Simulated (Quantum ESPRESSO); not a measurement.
# KI (Fm-3m): thermal conductivity from displaced supercells, part 2 of 5

Wanted: κ(T) of KI with its sensitivity to mesh, solver and scattering.

Experimental results on record:
- thermal conductivity 2.6 W/m/K near room temperature (given in “Combining the AFLOW GIBBS and Elastic Libraries to efficiently and robustly screen thermo-mechanical properties of solids”, 2017, arXiv:1611.05714)
- thermal conductivity 2.6 W/m/K near room temperature (given in “Predicting the lattice thermal conductivity of solids by solving the Boltzmann transport equation: AFLOW - AAPL an automated, accurate and efficient framework”, 2017, arXiv:1611.05481)

Quantum ESPRESSO 7.5; DFT LDA, scalar-relativistic, plane waves, GBRV ultrasoft pseudopotentials.

So far. Step 2 (Probe on a coarse mesh): The start is under -1.8 GPa at this level and looks like an insulator or semiconductor on this mesh.

### Step 3. Relaxation

Phonons are second derivatives about a minimum, so cell and atoms are relaxed first, inside the symmetry of the start.

Input file relax.in:

```
 &control
    calculation='vc-relax',
    prefix='x',
    outdir='./tmp',
    pseudo_dir='./pseudo',
    tprnfor=.true.,
    tstress=.true.,
    forc_conv_thr=2.0d-05,
    etot_conv_thr=1.0d-07,
    nstep=40,
 /
 &system
    ibrav=0,
    nat=2,
    ntyp=2,
    ecutwfc=40.0,
    ecutrho=240.0,
    occupations='fixed',
    nbnd=10,
 /
 &electrons
    conv_thr=1.0d-11,
    mixing_beta=0.7,
    electron_maxstep=100,
 /
 &ions
 /
 &cell
    press_conv_thr=0.1,
 /
ATOMIC_SPECIES
 K      39.0983  K.upf
 I     126.9045  I.upf
CELL_PARAMETERS angstrom
     0.000000000    3.532775000    3.532775000
     3.532775000    0.000000000    3.532775000
     3.532775000    3.532775000    0.000000000
ATOMIC_POSITIONS crystal
 K      0.000000000   0.000000000   0.000000000
 I      0.500000000   0.500000000   0.500000000
K_POINTS automatic
 6 6 6 0 0 0
```

Command:

```sh
$ OMP_NUM_THREADS=1 mpirun -n 8 pw.x -nk 8 -in relax.in > relax.out
```

What it wrote:

```text
[banner, memory and clock lines left out]
Program PWSCF v.7.5

     Message from routine setup:
     using ibrav=0 with symmetry is DISCOURAGED, use correct ibrav instead

     G-vector sticks info

     bravais-lattice index     =            0
     lattice parameter (alat)  =       9.4413  a.u.
     unit-cell volume          =     595.0789 (a.u.)^3
     number of atoms/cell      =            2
     number of atomic types    =            2
     number of electrons       =        16.00
     number of Kohn-Sham states=           10
     kinetic-energy cutoff     =      40.0000  Ry
     charge density cutoff     =     240.0000  Ry
     scf convergence threshold =      1.0E-11
     mixing beta               =       0.7000
     number of iterations used =            8  plain     mixing
     energy convergence thresh.=      1.0E-07
     force convergence thresh. =      2.0E-05
     press convergence thresh. =      1.0E-01
     Exchange-correlation= SLA  PZ   NOGX NOGC
                           (   1   1   0   0   0   0   0)
     nstep                     =           40

     celldm(1)=   9.441258  celldm(2)=   0.000000  celldm(3)=   0.000000
     celldm(4)=   0.000000  celldm(5)=   0.000000  celldm(6)=   0.000000

     crystal axes: (cart. coord. in units of alat)
               a(1) = (   0.000000   0.707107   0.707107 )
               a(2) = (   0.707107   0.000000   0.707107 )
               a(3) = (   0.707107   0.707107   0.000000 )

     reciprocal axes: (cart. coord. in units 2 pi/alat)
               b(1) = ( -0.707107  0.707107  0.707107 )
               b(2) = (  0.707107 -0.707107  0.707107 )
               b(3) = (  0.707107  0.707107 -0.707107 )

     PseudoPot. # 1 for K  read from file:
     ./pseudo/K.upf
     Pseudo is Ultrasoft + core correction, Zval =  9.0
     Using radial grid of  841 points,  6 beta functions with:
                l(1) =   0
                l(2) =   0
                l(3) =   1
                l(4) =   1
                l(5) =   2
                l(6) =   2
     Q(r) pseudized with  6 coefficients,  rinner =    1.500   1.500   1.500
                                                       1.500   1.500

     PseudoPot. # 2 for I  read from file:
     ./pseudo/I.upf
     Pseudo is Ultrasoft + core correction, Zval =  7.0
     Using radial grid of  893 points,  6 beta functions with:
                l(1) =   0
                l(2) =   0
                l(3) =   1
                l(4) =   1
                l(5) =   2
                l(6) =   2
     Q(r) pseudized with  8 coefficients,  rinner =    1.500   1.500   1.500
                                                       1.500   1.500

     atomic species   valence    mass     pseudopotential
     K                 9.00    39.09830     K ( 1.00)
     I                 7.00   126.90450     I ( 1.00)

     48 Sym. Ops., with inversion, found

   Cartesian axes

     site n.     atom                  positions (alat units)
         1        K      tau(   1) = (   0.0000000   0.0000000   0.0000000  )
         2        I      tau(   2) = (   0.7071068   0.7071068   0.7071068  )

     number of k points=    16
                       cart. coord. in units 2pi/alat
        k(    1) = (   0.0000000   0.0000000   0.0000000), wk =   0.0092593
        k(    2) = (   0.1178511   0.1178511  -0.1178511), wk =   0.0740741
        k(    3) = (   0.2357023   0.2357023  -0.2357023), wk =   0.0740741
        k(    4) = (  -0.3535534  -0.3535534   0.3535534), wk =   0.0370370
        k(    5) = (   0.2357023   0.0000000  -0.0000000), wk =   0.0555556
        k(    6) = (   0.3535534   0.1178511  -0.1178511), wk =   0.2222222
        k(    7) = (  -0.2357023  -0.4714045   0.4714045), wk =   0.2222222
        k(    8) = (  -0.1178511  -0.3535534   0.3535534), wk =   0.2222222
        k(    9) = (   0.0000000  -0.2357023   0.2357023), wk =   0.1111111
        k(   10) = (   0.4714045   0.0000000  -0.0000000), wk =   0.0555556
        k(   11) = (  -0.1178511  -0.5892557   0.5892557), wk =   0.2222222
        k(   12) = (  -0.0000000  -0.4714045   0.4714045), wk =   0.1111111
        k(   13) = (  -0.7071068   0.0000000   0.0000000), wk =   0.0277778
        k(   14) = (  -0.2357023  -0.4714045   0.7071068), wk =   0.2222222
        k(   15) = (  -0.1178511  -0.3535534   0.5892557), wk =   0.2222222
        k(   16) = (  -0.7071068   0.2357023   0.0000000), wk =   0.1111111

     Dense  grid:    37461 G-vectors     FFT dimensions: (  48,  48,  48)

     Smooth grid:    20179 G-vectors     FFT dimensions: (  40,  40,  40)

     Check: negative core charge=   -0.000002

     Initial potential from superposition of free atoms

     starting charge      15.4971, renormalised to      16.0000
     Starting wfcs are   12 randomized atomic wfcs

     per-process dynamical memory:    43.6 Mb

     Self-consistent Calculation

     iteration #  1     ecut=    40.00 Ry     beta= 0.70
     Davidson diagonalization with overlap
     ethr =  1.00E-02,  avg # of iterations =  5.3

     Threshold (ethr) on eigenvalues was too large:
     Diagonalizing with lowered threshold

     Davidson diagonalization with overlap
     ethr =  5.66E-04,  avg # of iterations =  3.4

     total energy              =    -121.84145863 Ry
     estimated scf accuracy    <       0.08559788 Ry

     iteration #  2     ecut=    40.00 Ry     beta= 0.70
     Davidson diagonalization with overlap
     ethr =  5.35E-04,  avg # of iterations =  2.9

     total energy              =    -121.86807750 Ry
     estimated scf accuracy    <       0.00682747 Ry

     iteration #  3     ecut=    40.00 Ry     beta= 0.70
     Davidson diagonalization with overlap
     ethr =  4.27E-05,  avg # of iterations =  8.8

     total energy              =    -121.87094923 Ry
     estimated scf accuracy    <       0.00085110 Ry

     iteration #  4     ecut=    40.00 Ry     beta= 0.70
     Davidson diagonalization with overlap
     ethr =  5.32E-06,  avg # of iterations =  8.1

     total energy              =    -121.87139599 Ry
     estimated scf accuracy    <       0.00033514 Ry

     iteration #  5     ecut=    40.00 Ry     beta= 0.70
     Davidson diagonalization with overlap
     ethr =  2.09E-06,  avg # of iterations =  3.8

     total energy              =    -121.87141509 Ry
     estimated scf accuracy    <       0.00003421 Ry

     iteration #  6     ecut=    40.00 Ry     beta= 0.70
     Davidson diagonalization with overlap
     ethr =  2.14E-07,  avg # of iterations =  5.4

     total energy              =    -121.87144175 Ry
     estimated scf accuracy    <       0.00001828 Ry

     iteration #  7     ecut=    40.00 Ry     beta= 0.70
[...]
b(1) = ( -0.736482  0.736482  0.736482 )
               b(2) = (  0.736482 -0.736482  0.736482 )
               b(3) = (  0.736482  0.736482 -0.736482 )

     PseudoPot. # 1 for K  read from file:
     ./pseudo/K.upf
     Pseudo is Ultrasoft + core correction, Zval =  9.0
     Using radial grid of  841 points,  6 beta functions with:
                l(1) =   0
                l(2) =   0
                l(3) =   1
                l(4) =   1
                l(5) =   2
                l(6) =   2
     Q(r) pseudized with  6 coefficients,  rinner =    1.500   1.500   1.500
[...]
PseudoPot. # 2 for I  read from file:
     ./pseudo/I.upf
     Pseudo is Ultrasoft + core correction, Zval =  7.0
     Using radial grid of  893 points,  6 beta functions with:
                l(1) =   0
                l(2) =   0
                l(3) =   1
                l(4) =   1
                l(5) =   2
                l(6) =   2
     Q(r) pseudized with  8 coefficients,  rinner =    1.500   1.500   1.500
[...]
atomic species   valence    mass     pseudopotential
     K                 9.00    39.09830     K ( 1.00)
     I                 7.00   126.90450     I ( 1.00)

     48 Sym. Ops., with inversion, found

   Cartesian axes

     site n.     atom                  positions (alat units)
         1        K      tau(   1) = (  -0.0000000   0.0000000   0.0000000  )
         2        I      tau(   2) = (   0.6789035   0.6789035   0.6789035  )

     number of k points=    16
                       cart. coord. in units 2pi/alat
[...]
k(    9) = (  -0.0000000  -0.2454939   0.2454939), wk =   0.1111111
        k(   10) = (   0.4909878   0.0000000  -0.0000000), wk =   0.0555556
        k(   11) = (  -0.1227469  -0.6137347   0.6137347), wk =   0.2222222
        k(   12) = (  -0.0000000  -0.4909878   0.4909878), wk =   0.1111111
        k(   13) = (  -0.7364817   0.0000000  -0.0000000), wk =   0.0277778
        k(   14) = (  -0.2454939  -0.4909878   0.7364817), wk =   0.2222222
        k(   15) = (  -0.1227469  -0.3682408   0.6137347), wk =   0.2222222
        k(   16) = (  -0.7364817   0.2454939   0.0000000), wk =   0.1111111

     Dense  grid:    33079 G-vectors     FFT dimensions: (  45,  45,  45)

     Smooth grid:    18053 G-vectors     FFT dimensions: (  40,  40,  40)

     Check: negative core charge=   -0.000002

     Initial potential from superposition of free atoms

     starting charge      15.4971, renormalised to      16.0000
     Starting wfcs are   12 randomized atomic wfcs

     per-process dynamical memory:    40.1 Mb

     Self-consistent Calculation

[...]
c_bands:  1 eigenvalues not converged
     c_bands:  1 eigenvalues not converged
[...]
total energy              =    -121.87441723 Ry
[...]
iteration # 18     ecut=    40.00 Ry     beta= 0.70
     Davidson diagonalization with overlap
     ethr =  1.23E-13,  avg # of iterations =  6.0

     total energy              =    -121.87441723 Ry
     estimated scf accuracy    <          5.1E-11 Ry

     iteration # 19     ecut=    40.00 Ry     beta= 0.70
     Davidson diagonalization with overlap
     ethr =  1.23E-13,  avg # of iterations =  1.6

     total energy              =    -121.87441723 Ry
     estimated scf accuracy    <          2.4E-11 Ry

     iteration # 20     ecut=    40.00 Ry     beta= 0.70
     Davidson diagonalization with overlap
     ethr =  1.23E-13,  avg # of iterations =  1.0

     total energy              =    -121.87441723 Ry
     estimated scf accuracy    <          3.5E-11 Ry

     iteration # 21     ecut=    40.00 Ry     beta= 0.70
     Davidson diagonalization with overlap
     ethr =  1.23E-13,  avg # of iterations =  2.1

     total energy              =    -121.87441723 Ry
     estimated scf accuracy    <          6.6E-12 Ry

     iteration # 22     ecut=    40.00 Ry     beta= 0.70
     Davidson diagonalization with overlap
     ethr =  1.00E-13,  avg # of iterations =  1.0

     total energy              =    -121.87441723 Ry
     estimated scf accuracy    <          6.1E-12 Ry

     iteration # 23     ecut=    40.00 Ry     beta= 0.70
     Davidson diagonalization with overlap
     ethr =  1.00E-13,  avg # of iterations =  1.0

     total energy              =    -121.87441723 Ry
     estimated scf accuracy    <          3.7E-12 Ry

     iteration # 24     ecut=    40.00 Ry     beta= 0.70
     Davidson diagonalization with overlap
     ethr =  1.00E-13,  avg # of iterations =  1.3

     total energy              =    -121.87441723 Ry
     estimated scf accuracy    <          4.6E-13 Ry

     iteration # 25     ecut=    40.00 Ry     beta= 0.70
     Davidson diagonalization with overlap
     ethr =  1.00E-13,  avg # of iterations =  1.0

     End of self-consistent calculation

          k = 0.0000 0.0000 0.0000 (  2229 PWs)   bands (ev):

[...]
k = 0.1227 0.1227-0.1227 (  2232 PWs)   bands (ev):

[...]
k = 0.2455 0.2455-0.2455 (  2247 PWs)   bands (ev):

[...]
k =-0.3682-0.3682 0.3682 (  2252 PWs)   bands (ev):

[...]
k = 0.2455 0.0000-0.0000 (  2233 PWs)   bands (ev):

[...]
k = 0.3682 0.1227-0.1227 (  2251 PWs)   bands (ev):

[...]
k =-0.2455-0.4910 0.4910 (  2261 PWs)   bands (ev):

[...]
k =-0.1227-0.3682 0.3682 (  2240 PWs)   bands (ev):

[...]
k =-0.0000-0.2455 0.2455 (  2243 PWs)   bands (ev):

   -26.0073  -9.9037  -9.7238  -9.7040  -8.5152   0.9806   1.6802   1.7028
     7.3962   8.0017

          k = 0.4910 0.0000-0.0000 (  2253 PWs)   bands (ev):

   -26.0054  -9.8475  -9.7313  -9.7313  -8.5569   0.7933   1.6375   1.6375
     6.7626   7.7627

          k =-0.1227-0.6137 0.6137 (  2256 PWs)   bands (ev):

   -26.0043  -9.8469  -9.7545  -9.7326  -8.5242   0.7860   1.3348   1.5435
     6.9460   8.3192

          k =-0.0000-0.4910 0.4910 (  2259 PWs)   bands (ev):

   -26.0043  -9.9061  -9.7667  -9.7215  -8.4265   0.8167   1.0515   1.4955
     7.7610   9.1498

          k =-0.7365 0.0000-0.0000 (  2272 PWs)   bands (ev):

   -26.0039  -9.7919  -9.7405  -9.7405  -8.6202   0.7665   1.5495   1.5495
     6.4648   7.7723

          k =-0.2455-0.4910 0.7365 (  2246 PWs)   bands (ev):

   -26.0050  -9.9126  -9.7429  -9.7226  -8.4484   0.7271   1.4027   1.4940
     7.5827   8.3904

          k =-0.1227-0.3682 0.6137 (  2248 PWs)   bands (ev):

   -26.0043  -9.9082  -9.7517  -9.7339  -8.4264   0.7631   1.1843   1.4119
     8.1195   8.4333

          k =-0.7365 0.2455 0.0000 (  2250 PWs)   bands (ev):

   -26.0039  -9.8126  -9.7785  -9.7527  -8.5111   0.9137   1.2874   1.2920
     7.3401   8.4668

     highest occupied, lowest unoccupied level (ev):     2.0011    5.9051

!    total energy              =    -121.87441723 Ry
     estimated scf accuracy    <          7.1E-14 Ry

     The total energy is the sum of the following terms:
     one-electron contribution =     -26.28705016 Ry
     hartree contribution      =      18.03595116 Ry
     xc contribution           =     -56.41798382 Ry
     ewald contribution        =     -57.20533440 Ry

     convergence has been achieved in  25 iterations

     Forces acting on atoms (cartesian axes, Ry/au):

     atom    1 type  1   force =    -0.00000000    0.00000000   -0.00000000
     atom    2 type  2   force =     0.00000000   -0.00000000    0.00000000

     Total force =     0.000000     Total SCF correction =     0.000000

     Computing stress (Cartesian axis) and pressure

          total   stress  (Ry/bohr**3)                   (kbar)     P=       -2.92
  -0.00001984  -0.00000000  -0.00000000           -2.92       -0.00       -0.00
   0.00000000  -0.00001984   0.00000000            0.00       -2.92        0.00
  -0.00000000   0.00000000  -0.00001984           -0.00        0.00       -2.92

     XML data file, charge density, pseudopotentials, collected wavefunctions
```

Wall time 20 s (8 MPI ranks of Arm Neoverse V2, shared host); 2.7 min of CPU time.

Relaxation path:

| step | energy less that of the first step (eV) | largest force (eV/Å) | volume (Å³) |
| --- | --- | --- | --- |
| 1 | 0.0000 | 0.0000 | 88.18 |
| 2 | -0.0087 | 0.0000 | 87.38 |
| 3 | -0.0208 | 0.0000 | 86.18 |
| 4 | -0.0362 | 0.0000 | 84.40 |
| 5 | -0.0529 | 0.0000 | 81.79 |
| 6 | -0.0625 | 0.0000 | 77.97 |
| 7 | -0.0625 | 0.0000 | 78.05 |
| 8 | -0.0625 | 0.0000 | 78.05 |
| 9 | -0.0404 | 0.0000 | 78.05 |

| conventional cell, symmetrised | before | after | change |
| --- | --- | --- | --- |
| a (Å) | 7.066 | 6.784 | -4.0 % |
| b (Å) | 7.066 | 6.784 | -4.0 % |
| c (Å) | 7.066 | 6.784 | -4.0 % |
| volume (Å³/atom) | 44.09 | 39.02 | -11.5 % |

Final coordinates:

```xyz
2
Lattice="0.0000 3.3919 3.3919 3.3919 0.0000 3.3919 3.3919 3.3919 0.0000" Properties=species:S:1:pos:R:3 pbc="T T T"
K     0.0000    0.0000    0.0000
I     3.3919    3.3919    3.3919
```

This step gave:

```yaml
volume_per_atom: 39.02 Å³
pressure: -0.292 GPa
gap_on_the_k_mesh: 3.904 eV
```

After the last step pw.x solved the final cell once more on a basis chosen for it, which moves the energy without moving the atoms.

(Part 2 of 5 ends here.)

[Logs are printed without paths, hosts, clocks, repeated set-up lines and the standing remarks that a program may print on its own settings, such as how far it seeks lower states.]

[Hosts, paths, dates, database ids (printed as entryN), source tags and the programs' standing remarks are cut or masked in the printed files.]

[A step with changed settings may run another functional than the one named; its input shows which.]

[Of the runs on displaced cells, only some may be shown.]
